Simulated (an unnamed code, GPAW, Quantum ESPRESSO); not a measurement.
# Angle-resolved view of monolayer ZrBr, part 2 of 3

Aim: the bands that angle-resolved photoemission would see on monolayer ZrBr, and the vacuum level.

unnamed code, Quantum ESPRESSO 7.5 and GPAW 26.7.0; DFT, LDA, plane-wave PAW, default files, scalar-relativistic (the session's first sound run).

So far. Step 2 (The crystal that the slab is cut from): At the Fermi level the DOS is 1.13 states/eV a cell, and on the broadened curves Zr 4d holds 91 % of the total there.

### Step 4. Bands by layer (continued)

Maxima picked by a test of local sharpness, so broad peaks and shoulders can be missing; peaks within 0.45 eV of a curve's cut are left out. Valence peaks, by row:

| photon energy (eV) | binding energy (eV) | height (% of the maximum within 13 eV) | main shell | its share (%) |
| --- | --- | --- | --- | --- |
| 21.2 | 6.6 | 48.81 | Br 4p | 86.54 |
| 21.2 | 5.45 | 100 | Br 4p | 84.85 |
| 21.2 | 4.6 | 49.6 | Br 4p | 84.2 |
| 21.2 | 2 | 52.94 | Zr 4d | 83.3 |
| 21.2 | 1.1 | 64.38 | Zr 4d | 90.05 |
| 21.2 | 0.1 | 6.363 | Zr 4d | 96.02 |
| 150 | 27.65 | 141 | Zr 4p | 97.93 |
| 150 | 27.3 | 227.3 | Zr 4p | 98.87 |
| 150 | 16.9 | 149.6 | Br 4s | 96.25 |
| 150 | 6.6 | 48.05 | Br 4p | 88.42 |
| 150 | 5.45 | 100 | Br 4p | 85.33 |
| 150 | 4.6 | 47.71 | Br 4p | 88.02 |
| 150 | 2 | 41.26 | Zr 4d | 72.52 |
| 150 | 1.1 | 47.69 | Zr 4d | 82.48 |
| 150 | 0.1 | 4.49 | Zr 4d | 92.33 |
| 1487 | 27.65 | 382.4 | Zr 4p | 99.3 |
| 1487 | 27.3 | 620.5 | Zr 4p | 99.61 |
| 1487 | 16.9 | 124.5 | Br 4s | 96.15 |
| 1487 | 6.6 | 48.54 | Br 4p | 90.17 |
| 1487 | 5.45 | 100 | Br 4p | 87.91 |
| 1487 | 4.6 | 47.83 | Br 4p | 90.47 |
| 1487 | 2 | 35.8 | Zr 4d | 64.79 |
| 1487 | 1.1 | 39.71 | Zr 4d | 76.79 |
| 8048 | 27.65 | 530.3 | Zr 4p | 99.27 |
| 8048 | 27.3 | 860.1 | Zr 4p | 99.64 |
| 8048 | 16.9 | 327.7 | Br 4s | 98.99 |
| 8048 | 6.6 | 47.87 | Br 4p | 89.96 |
| 8048 | 5.45 | 100 | Br 4p | 86.49 |
| 8048 | 4.6 | 44.84 | Br 4p | 94.93 |
| 8048 | 2 | 25.72 | Zr 5s | 34.92 |
| 8048 | 1.1 | 21.87 | Zr 4d | 35.48 |

The planar mean, electrostatic potential oscillates, so the rows of the table below give means over windows of 1 Å about each position, cut where the curve ends. Its maxima inside the range that stand out by 2 % of the span (Å: eV): 8.5: -4.61, 10.5: -1.07, 12.6: -4.61. Its minima: 7.6: -13.2, 9.4: -15.3, 11.7: -15.3, 13.5: -13.2.

From the Fermi level. Planar mean, electrostatic potential against z; means over each step:

z (Å), planar mean, electrostatic potential (eV) and a bar from the least value:
```
        0        3.7 ##############################
        1        3.7 ##############################
        2        3.7 ##############################
        3        3.7 ##############################
        4        3.7 ##############################
        5        3.7 ##############################
        6        3.2 #############################
        7       -5.2 #############
        8       -9.3 #####
        9      -11.1 #
       10       -7.2 #########
       11       -6.2 ###########
       12      -11.8 
       13       -8.7 ######
       14       -6.4 ###########
       15        3.0 #############################
       16        3.7 ##############################
       17        3.7 ##############################
       18        3.7 ##############################
       19        3.7 ##############################
       20        3.7 ##############################
```

The intensity has structure finer than the step of the table below, so its rows give means over 2 eV, whole bins alone (the curve runs from -29.7 to 1.43 eV). Peaks (eV: height): Br K-beta valence -5.5: 100.0; Br K-beta valence, E along x -5.1: 91.0; Br K-beta valence, E along y -5.1: 91.0; Br K-beta valence, E along z -5.6: 121; Br L3-N1 -17.0: 99.7.

Shapes are the site's partial DOS without matrix elements, which overweights lines from ligand s bands. Table of intensity by emission energy less the core level's binding energy, zero at the Fermi level; means over each step; values in % of the unpolarised maximum:

| emission energy less the core level's binding energy (eV) | Br K-beta valence | Br K-beta valence, E along x | Br K-beta valence, E along y | Br K-beta valence, E along z | Br L3-N1 | Zr L-beta2 |
| --- | --- | --- | --- | --- | --- | --- |
| -28 | 1.08 | 0.998 | 0.998 | 1.25 | 0.742 | 1.42 |
| -26 | 0.912 | 0.872 | 0.872 | 0.993 | 0.591 | 0.819 |
| -24 | 0.755 | 0.745 | 0.745 | 0.775 | 0.772 | 0.427 |
| -22 | 0.868 | 0.866 | 0.866 | 0.870 | 1.51 | 0.502 |
| -20 | 1.11 | 1.12 | 1.12 | 1.09 | 4.53 | 0.876 |
| -18 | 1.59 | 1.64 | 1.64 | 1.49 | 43.8 | 3.62 |
| -16 | 2.16 | 2.20 | 2.20 | 2.07 | 42.0 | 3.97 |
| -14 | 3.10 | 3.12 | 3.12 | 3.07 | 4.38 | 1.41 |
| -12 | 5.30 | 5.34 | 5.34 | 5.22 | 1.51 | 1.57 |
| -10 | 11.3 | 11.6 | 11.6 | 10.9 | 0.817 | 2.67 |
| -8 | 36.0 | 37.4 | 37.4 | 33.2 | 0.788 | 8.02 |
| -6 | 89.5 | 83.2 | 83.2 | 102 | 2.53 | 26.0 |
| -4 | 67.0 | 70.8 | 70.8 | 59.4 | 1.08 | 30.3 |
| -2 | 25.6 | 26.2 | 26.2 | 24.4 | 0.822 | 78.5 |
| 0 | 11.0 | 10.9 | 10.9 | 11.1 | 0.431 | 43.5 |

Window up to 2.7 eV. Shell moments, by row:

| element | shell | occupied states an atom | centre of occupied part (eV) | rms width of occupied part (eV) | centre up to the window's top (eV) | rms width up to the window's top (eV) |
| --- | --- | --- | --- | --- | --- | --- |
| Br | 4s | 1.834 | -16.55 | 2.705 | -16.12 | 3.849 |
| Br | 4p | 5.225 | -5.409 | 2.147 | -4.918 | 2.712 |
| Zr | 5s | 0.7386 | -6.211 | 6.621 | -5.532 | 6.709 |
| Zr | 4p | 5.898 | -27.44 | 0.2259 | -27.44 | 0.2259 |
| Zr | 5p* | 0.2247 | -4.147 | 4.541 | -1.175 | 4.285 |
| Zr | 4d | 3.099 | -3.249 | 4.15 | -0.6985 | 3.598 |

The spectra weight each projected shell by its atomic cross section (Dirac–Hartree–Slater) and angular factor, for linear light with the analyser at 54.7° from the polarisation. Broadening, on top of any smearing of the DOS itself: a Gaussian of 0.2 eV and a Lorentzian of 0.05 eV plus 0 times the binding energy (full widths), Fermi edge at 20 K. Each atom is damped by exp[−depth/(λ cos θ)], θ = 75° from the normal, λ from the universal curve. Curves are cut 10 eV under the photon energy, above any shell that the free atom's threshold puts out of reach, or at the lower edge of the window: 11.2 eV at 21.2 eV, 29.7 eV at 150 eV, 29.7 eV at 1486.7 eV and 29.7 eV at 8047.8 eV. A star in tables and legends marks shells that hold the states left over by the projection (0.8 % of the filled ones), a stand-in for orbitals that the files don't project on. Dipole terms alone, which is rough above 3 keV; no background, satellites or final-state effects.

How the area divides among the shells (%):

| shell | 21.2 eV | 150 eV | 1486.7 eV | 8047.8 eV |
| --- | --- | --- | --- | --- |
| Br 4s | 0.0 | 20.1 | 11.0 | 21.7 |
| Br 4p | 60.9 | 32.1 | 21.8 | 15.6 |
| Zr 5s | 0.0 | 0.7 | 0.7 | 1.7 |
| Zr 4p | 0.0 | 32.6 | 59.0 | 59.6 |
| Zr 4d | 39.0 | 14.5 | 7.4 | 1.4 |

Regions along c: top from 12.0 to 17.5 Å, middle from 9.1 to 12.0 Å.

States with weight above 0.08 nearest the zero at K of the zone, within the window kept, -7.1 to 3.0 eV (levels that the program groups as degenerate share a row):

| E (eV) | weight, total | weight, top | weight, middle |
| --- | --- | --- | --- |
| -6.37 | 2.00 | 0.95 | 0.10 |
| -6.09 | 2.00 | 0.96 | 0.08 |
| -5.32 | 1.00 | 0.44 | 0.12 |
| -5.25 | 1.00 | 0.45 | 0.10 |
| -1.88 | 1.00 | 0.09 | 0.82 |
| -1.11 | 2.00 | 0.22 | 1.57 |
| 1.15 | 2.00 | 0.50 | 1.00 |
| 2.03 | 1.00 | 0.15 | 0.70 |
| 2.36 | 1.00 | 0.17 | 0.66 |
| 2.65 | 2.00 | 0.38 | 1.25 |

States with weight above 0.08 nearest the zero at Γ of the zone, within the window kept, -7.1 to 3.0 eV (levels that the program groups as degenerate share a row):

| E (eV) | weight, total | weight, top | weight, middle |
| --- | --- | --- | --- |
| -6.20 | 1.00 | 0.42 | 0.15 |
| -3.87 | 2.00 | 0.90 | 0.20 |
| -3.74 | 2.00 | 0.93 | 0.14 |
| -2.28 | 1.00 | 0.18 | 0.65 |
| -1.77 | 1.00 | 0.19 | 0.62 |
| 0.07 | 2.00 | 0.28 | 1.44 |
| 0.68 | 1.00 | 0.24 | 0.52 |
| 0.77 | 2.00 | 0.37 | 1.26 |
| 1.60 | 2.00 | 0.43 | 1.15 |
| 2.69 | 1.00 | 0.44 | 0.07 |

States with weight above 0.08 nearest the zero at M of the zone, within the window kept, -7.1 to 3.0 eV (levels that the program groups as degenerate share a row):

| E (eV) | weight, total | weight, top | weight, middle |
| --- | --- | --- | --- |
| -7.05 | 1.00 | 0.47 | 0.05 |
| -5.45 | 1.00 | 0.43 | 0.13 |
| -5.42 | 1.00 | 0.43 | 0.14 |
| -4.58 | 1.00 | 0.47 | 0.06 |
| -4.47 | 1.00 | 0.48 | 0.04 |
| -2.27 | 1.00 | 0.17 | 0.67 |
| -1.20 | 1.00 | 0.11 | 0.78 |
| -1.13 | 1.00 | 0.15 | 0.70 |
| 0.02 | 1.00 | 0.23 | 0.53 |
| 0.82 | 1.00 | 0.19 | 0.63 |

The largest force component on a free atom is 0.114 eV/Å. The relaxation held a dispersion term that this run leaves out, so the two needn't agree; the term doesn't enter the levels. At the Fermi level the DOS is 1.10 states/eV a cell, and on the broadened curves Zr 4d holds 93 % of the total there.

### Step 5. Quantum ESPRESSO: self-consistent run

This step: DFT, LDA, plane waves, ultrasoft GBRV pseudopotentials, scalar-relativistic (Quantum ESPRESSO 7.5).

The main run's cell is run in Quantum ESPRESSO, with other potentials, to see which digits hang on the program.

scf.in reads:

```
&control
  calculation = 'scf'
  prefix = 'pes'
  outdir = './tmp'
  pseudo_dir = './pp'
  tprnfor = .true.
/
&system
  ibrav = 0
  nat = 4
  ntyp = 2
  ecutwfc = 40.0
  ecutrho = 200.0
  occupations = 'smearing'
  nbnd = 27
  smearing = 'fd'
  degauss = 0.00147
/
&electrons
  conv_thr = 2.4e-08
  mixing_beta = 0.3
  electron_maxstep = 120
  mixing_mode = 'local-TF'
/
ATOMIC_SPECIES
Br 79.9040 br_lda_v1.4.uspp.F.UPF
Zr 91.2240 zr_lda_v1.uspp.F.UPF
CELL_PARAMETERS angstrom
 3.503100000 0.000000000 0.000000000
 -1.751550000 3.033773592 0.000000000
 0.000000000 0.000000000 21.080178600
ATOMIC_POSITIONS crystal
Br 0.333333333 0.666666667 0.640633478
Zr 0.000000000 0.000000000 0.554433702
Zr 0.666666667 0.333333333 0.445566298
Br 0.333333333 0.666666667 0.359366522
K_POINTS automatic
12 12 1 0 0 0
```

Launch:

```console
$ OMP_NUM_THREADS=1 mpirun -n 4 pw.x -nk 4 -in scf.in > scf.out
```

This step gave:

| Property | Result |
| --- | --- |
| free energy | -3973.0268 eV |
| Fermi energy | 2.489 eV |

### Step 6. Quantum ESPRESSO: planar potential

pp.x writes the bare plus Hartree potential and average.x takes its planar mean, whose flat part in the vacuum is the vacuum level.

pp.in reads:

```
&inputpp
  prefix = 'pes'
  outdir = './tmp'
  filplot = 'v.dat'
  plot_num = 11
/
```

average.in reads:

```
1
v.dat
1.0
400
3
3.779
```

Launch:

```console
$ OMP_NUM_THREADS=1 pp.x -in pp.in > pp.out
$ OMP_NUM_THREADS=1 average.x < average.in > average.out
```

This step gave:

```
work function, upper face : 3.690 eV
work function, lower face : 3.690 eV
```

From the Fermi level. Planar mean, electrostatic potential against z:

| z (Å) | planar mean, electrostatic potential (eV) |
| --- | --- |
| 0.0 | 3.69 |
| 0.5 | 3.69 |
| 1.0 | 3.69 |
| 1.5 | 3.69 |
| 2.0 | 3.69 |
| 2.5 | 3.69 |
| 3.0 | 3.69 |
| 3.5 | 3.69 |
| 4.0 | 3.69 |
| 4.5 | 3.69 |
| 5.0 | 3.67 |
| 5.5 | 3.62 |
| 6.0 | 3.35 |
| 6.5 | 1.99 |
| 7.0 | -3.07 |
| 7.5 | 5.91 |
| 8.0 | -3.24 |
| 8.5 | -4.77 |
| 9.0 | -15.4 |
| 9.5 | -21.6 |
| 10.0 | -7.79 |
| 10.5 | -1.10 |
| 11.0 | -5.73 |
| 11.5 | -20.2 |
| 12.0 | -17.7 |
| 12.5 | -5.43 |
| 13.0 | -4.77 |
| 13.5 | 6.23 |
| 14.0 | -2.77 |
| 14.5 | 1.50 |
| 15.0 | 3.25 |
| 15.5 | 3.60 |
| 16.0 | 3.67 |
| 16.5 | 3.69 |
| 17.0 | 3.69 |
| 17.5 | 3.69 |
| 18.0 | 3.69 |
| 18.5 | 3.69 |
| 19.0 | 3.69 |
| 19.5 | 3.69 |
| 20.0 | 3.69 |
| 20.5 | 3.69 |
| 21.0 | 3.69 |

### Step 7. Projected DOS and spectra

projwfc.x splits the states by atom and shell, which the spectra need, since each shell has its own cross section.

projwfc.in reads:

```
&projwfc
  prefix = 'pes'
  outdir = './tmp'
  filpdos = 'pes'
  ngauss = 0
  degauss = 0.00882
  DeltaE = 0.05
  Emin = -27.51
  Emax = 14.49
/
```

Launch:

```console
$ OMP_NUM_THREADS=1 mpirun -n 4 projwfc.x -in projwfc.in > projwfc.out
```

Numbers from this step:

* share of occupied states in no projected shell: 0.0026 of the occupied states in the window
* DOS at the Fermi level: 1.087 states/eV/cell

Simulated valence spectra by photon energy, shown to 13 eV, since a deeper line would dwarf them at some energies; the 100 % can be that line's tail at the edge; this run's widths, added to any smearing of the DOS itself: Gaussian 0.6 eV, Lorentzian 0.1 eV plus 0.03 an eV of depth. The intensity by binding energy, zero at the Fermi level; values in % of the maximum within 13 eV:

| binding energy (eV) | 21.2 eV | 100 eV | 250 eV | 1486.7 eV | 5414.7 eV |
| --- | --- | --- | --- | --- | --- |
| -1 | 0.956 | 0.764 | 1.11 | 0.747 | 0.637 |
| 0 | 9.84 | 5.40 | 10.5 | 4.77 | 2.40 |
| 1 | 76.4 | 42.3 | 81.3 | 37.1 | 19.0 |
| 2 | 75.8 | 45.0 | 80.7 | 40.0 | 23.8 |
| 3 | 6.19 | 4.94 | 6.49 | 4.79 | 4.11 |
| 4 | 42.7 | 39.8 | 41.7 | 40.4 | 38.4 |
| 5 | 74.5 | 72.7 | 73.8 | 73.1 | 71.9 |
| 6 | 72.0 | 72.4 | 72.0 | 72.5 | 72.7 |
| 7 | 35.1 | 34.8 | 34.8 | 35.1 | 34.9 |
| 8 | 3.04 | 3.34 | 3.31 | 3.38 | 3.53 |
| 9 | 1.13 | 1.53 | 1.48 | 1.56 | 1.77 |
| 10 | 0.633 | 1.14 | 1.05 | 1.16 | 1.44 |
| 11 | 0.412 | 1.07 | 0.930 | 1.06 | 1.44 |
| 12 | - | 1.18 | 0.958 | 1.13 | 1.65 |

Spectra as before, but with a recipe of its own (widths, and in some runs the light), which changes peak heights and what is resolved: Gaussian 0.6 eV, Lorentzian 0.1 eV plus 0.03 times the binding energy, unpolarised light, analyser at 54.7°, emission 30° from the normal, Fermi edge at 77 K; some photon energies differ too.

### Step 8. Quantum ESPRESSO: bands

The bands are solved at chosen points on the fixed potential, and their plane-wave coefficients give each state's share by layer.

bands.in reads:

```
&control
  calculation = 'bands'
  prefix = 'pes'
  outdir = './tmp'
  pseudo_dir = './pp'
  verbosity = 'high'
/
&system
  ibrav = 0
  nat = 4
  ntyp = 2
  ecutwfc = 40.0
  ecutrho = 200.0
  occupations = 'smearing'
  nbnd = 27
  smearing = 'fd'
  degauss = 0.00147
/
&electrons
  conv_thr = 2.4e-08
  mixing_beta = 0.3
  electron_maxstep = 120
  mixing_mode = 'local-TF'
  diago_full_acc = .true.
/
ATOMIC_SPECIES
Br 79.9040 br_lda_v1.4.uspp.F.UPF
Zr 91.2240 zr_lda_v1.uspp.F.UPF
CELL_PARAMETERS angstrom
 3.503100000 0.000000000 0.000000000
 -1.751550000 3.033773592 0.000000000
 0.000000000 0.000000000 21.080178600
ATOMIC_POSITIONS crystal
Br 0.333333333 0.666666667 0.640633478
Zr 0.000000000 0.000000000 0.554433702
Zr 0.666666667 0.333333333 0.445566298
Br 0.333333333 0.666666667 0.359366522
K_POINTS crystal
48
 0.33333333 0.33333333 0.00000000 1
 0.31666667 0.31666667 0.00000000 1
 0.30000000 0.30000000 0.00000000 1
 0.28333333 0.28333333 0.00000000 1
 0.26666667 0.26666667 0.00000000 1
 0.25000000 0.25000000 0.00000000 1
 ! [... 40 more points ...]
 0.36666667 0.26666667 0.00000000 1
 0.35000000 0.30000000 0.00000000 1
```

Launch:

```console
$ OMP_NUM_THREADS=1 mpirun -n 4 pw.x -nk 4 -in bands.in > bands.out
```

A(k,E), total over k along the path and E. Zero: Fermi level.

Values in eV⁻¹, 12 rows by 16 columns, each cell a mean:
```
2.8 0.5 0.7 2.0 1.0 1.8 2.0 1.7 1.2 1.2 1.8 3.0 1.4 2.1 2.5 3.2
1.7 2.8 1.2 0.9 2.0 2.2 2.1 2.2 2.4 2.7 2.5 0.2 0.1 0.1 0.7 1.4
1.8 1.8 3.1 4.1 3.3 3.3 3.4 3.2 3.2 2.4 1.3 1.2 1.1 1.5 2.1 1.9
0.1 0.1 0.1 0.2 1.2 2.1 2.3 2.1 1.7 0.6 1.0 1.1 1.2 0.9 0.1 0.1
2.0 1.9 1.6 1.2 0.9 0.2 0.1 0.1 0.6 1.1 1.1 1.8 2.0 2.0 2.2 2.1
1.1 1.2 1.7 2.2 2.1 1.9 2.1 1.9 2.0 2.2 2.1 1.5 1.1 1.0 1.1 1.1
0.1 0.1 0.1 0.1 0.1 0.1 0.3 0.2 0.1 0.1 0.1 0.1 0.2 0.1 0.1 0.1
0.0 0.0 0.1 0.1 1.3 2.7 4.4 3.7 2.0 1.2 0.3 0.1 0.1 0.1 0.0 0.0
0.2 0.2 1.2 2.2 1.9 1.5 0.2 0.8 1.9 1.2 1.9 2.1 2.1 2.1 0.3 0.2
2.9 4.0 3.1 3.2 1.7 0.2 0.1 0.1 0.7 2.9 2.3 2.1 2.0 2.0 4.0 2.9
3.5 2.1 2.3 1.1 1.6 2.0 2.2 2.0 1.8 1.2 2.0 1.2 0.2 0.4 1.7 3.4
0.1 0.1 0.1 0.0 0.0 0.1 0.1 0.1 0.0 0.0 0.1 1.1 1.9 1.8 0.5 0.1
```
Columns: k along the path (Å⁻¹) from 0 to 2.83; rows upwards: E (eV) from -7.7 to 3.00.

Peaks of A(k,E) at the labelled points: for each region the eleven nearest the zero at most, each over 6 % of that point's highest, and the highest may be left out; weight and spread sum the levels within three half widths or 0.3 eV, so near peaks share levels. Peaks of the spectral function, the first 40 of 76 rows:

| point | weight on | E (eV) | A (1/eV) | weight near the peak | rms spread of levels (eV) |
| --- | --- | --- | --- | --- | --- |
| K | total | -6.1 | 13.07 | 4 | 0.141 |
| K | total | -5.32 | 8.644 | 2 | 0.037 |
| K | total | -5.26 | 8.629 | 2 | 0.037 |
| K | total | -1.88 | 6.378 | 1 | 0 |
| K | total | -1.12 | 12.48 | 2 | 0 |
| K | total | 1.14 | 12.62 | 2 | 0 |
| K | total | 2.04 | 6.499 | 1 | 0 |
| K | total | 2.36 | 6.908 | 3 | 0.136 |
| K | total | 2.66 | 12.5 | 3 | 0.136 |
| K | top | -6.1 | 6.222 | 1.908 | 0.141 |
| K | top | -5.32 | 3.876 | 0.9 | 0.037 |
| K | top | -5.26 | 3.898 | 0.9 | 0.037 |
| K | top | -1.88 | 0.55 | 0.085 | 0 |
| K | top | -1.12 | 1.306 | 0.209 | 0 |
| K | top | 1.14 | 3.288 | 0.522 | 0 |
| K | top | 2.04 | 1.034 | 0.157 | 0 |
| K | top | 2.36 | 1.266 | 0.571 | 0.135 |
| K | top | 2.66 | 2.426 | 0.571 | 0.135 |
| K | middle | -6.1 | 0.627 | 0.183 | 0.141 |
| K | middle | -5.32 | 0.892 | 0.2 | 0.036 |
| K | middle | -1.88 | 5.279 | 0.829 | 0 |
| K | middle | -1.12 | 9.868 | 1.582 | 0 |
| K | middle | 1.14 | 6.043 | 0.956 | 0 |
| K | middle | 2.04 | 4.431 | 0.686 | 0 |
| K | middle | 2.36 | 4.375 | 1.857 | 0.137 |
| K | middle | 2.66 | 7.648 | 1.857 | 0.137 |
| Γ | total | -6.6 | 6.372 | 1 | 0 |
| Γ | total | -6.2 | 6.267 | 1 | 0 |
| Γ | total | -3.86 | 14.34 | 4 | 0.062 |
| Γ | total | -3.74 | 14.31 | 4 | 0.062 |
| Γ | total | -2.28 | 6.296 | 1 | 0 |
| Γ | total | -1.78 | 6.437 | 1 | 0 |
| Γ | total | 0.08 | 12.54 | 2 | 0 |
| Γ | total | 0.76 | 14.5 | 3 | 0.04 |
| Γ | total | 1.6 | 12.73 | 2 | 0 |
| Γ | total | 2.68 | 6.517 | 1 | 0 |
| Γ | top | -6.6 | 2.225 | 0.348 | 0 |
| Γ | top | -6.2 | 2.563 | 0.41 | 0 |
| Γ | top | -3.86 | 6.518 | 1.841 | 0.062 |
| Γ | top | -3.74 | 6.661 | 1.841 | 0.062 |

Levels are drawn here with a half width of 0.05 eV, so heights of A(k,E) don't compare between steps with other widths.

(Part 2 of 3 ends here.)

[Logs are printed without paths, hosts, clocks, repeated set-up lines and the standing remarks that a program may print on its own settings, such as how far it seeks lower states.]

[Hosts, paths, dates, database ids (printed as entryN), source tags and the programs' standing remarks are cut or masked in the printed files.]

[Maps of the electrostatic potential energy from the unnamed code leave out the sawtooth potential of an applied field or a dipole correction, so their vacuum need not be flat; work functions include it.]
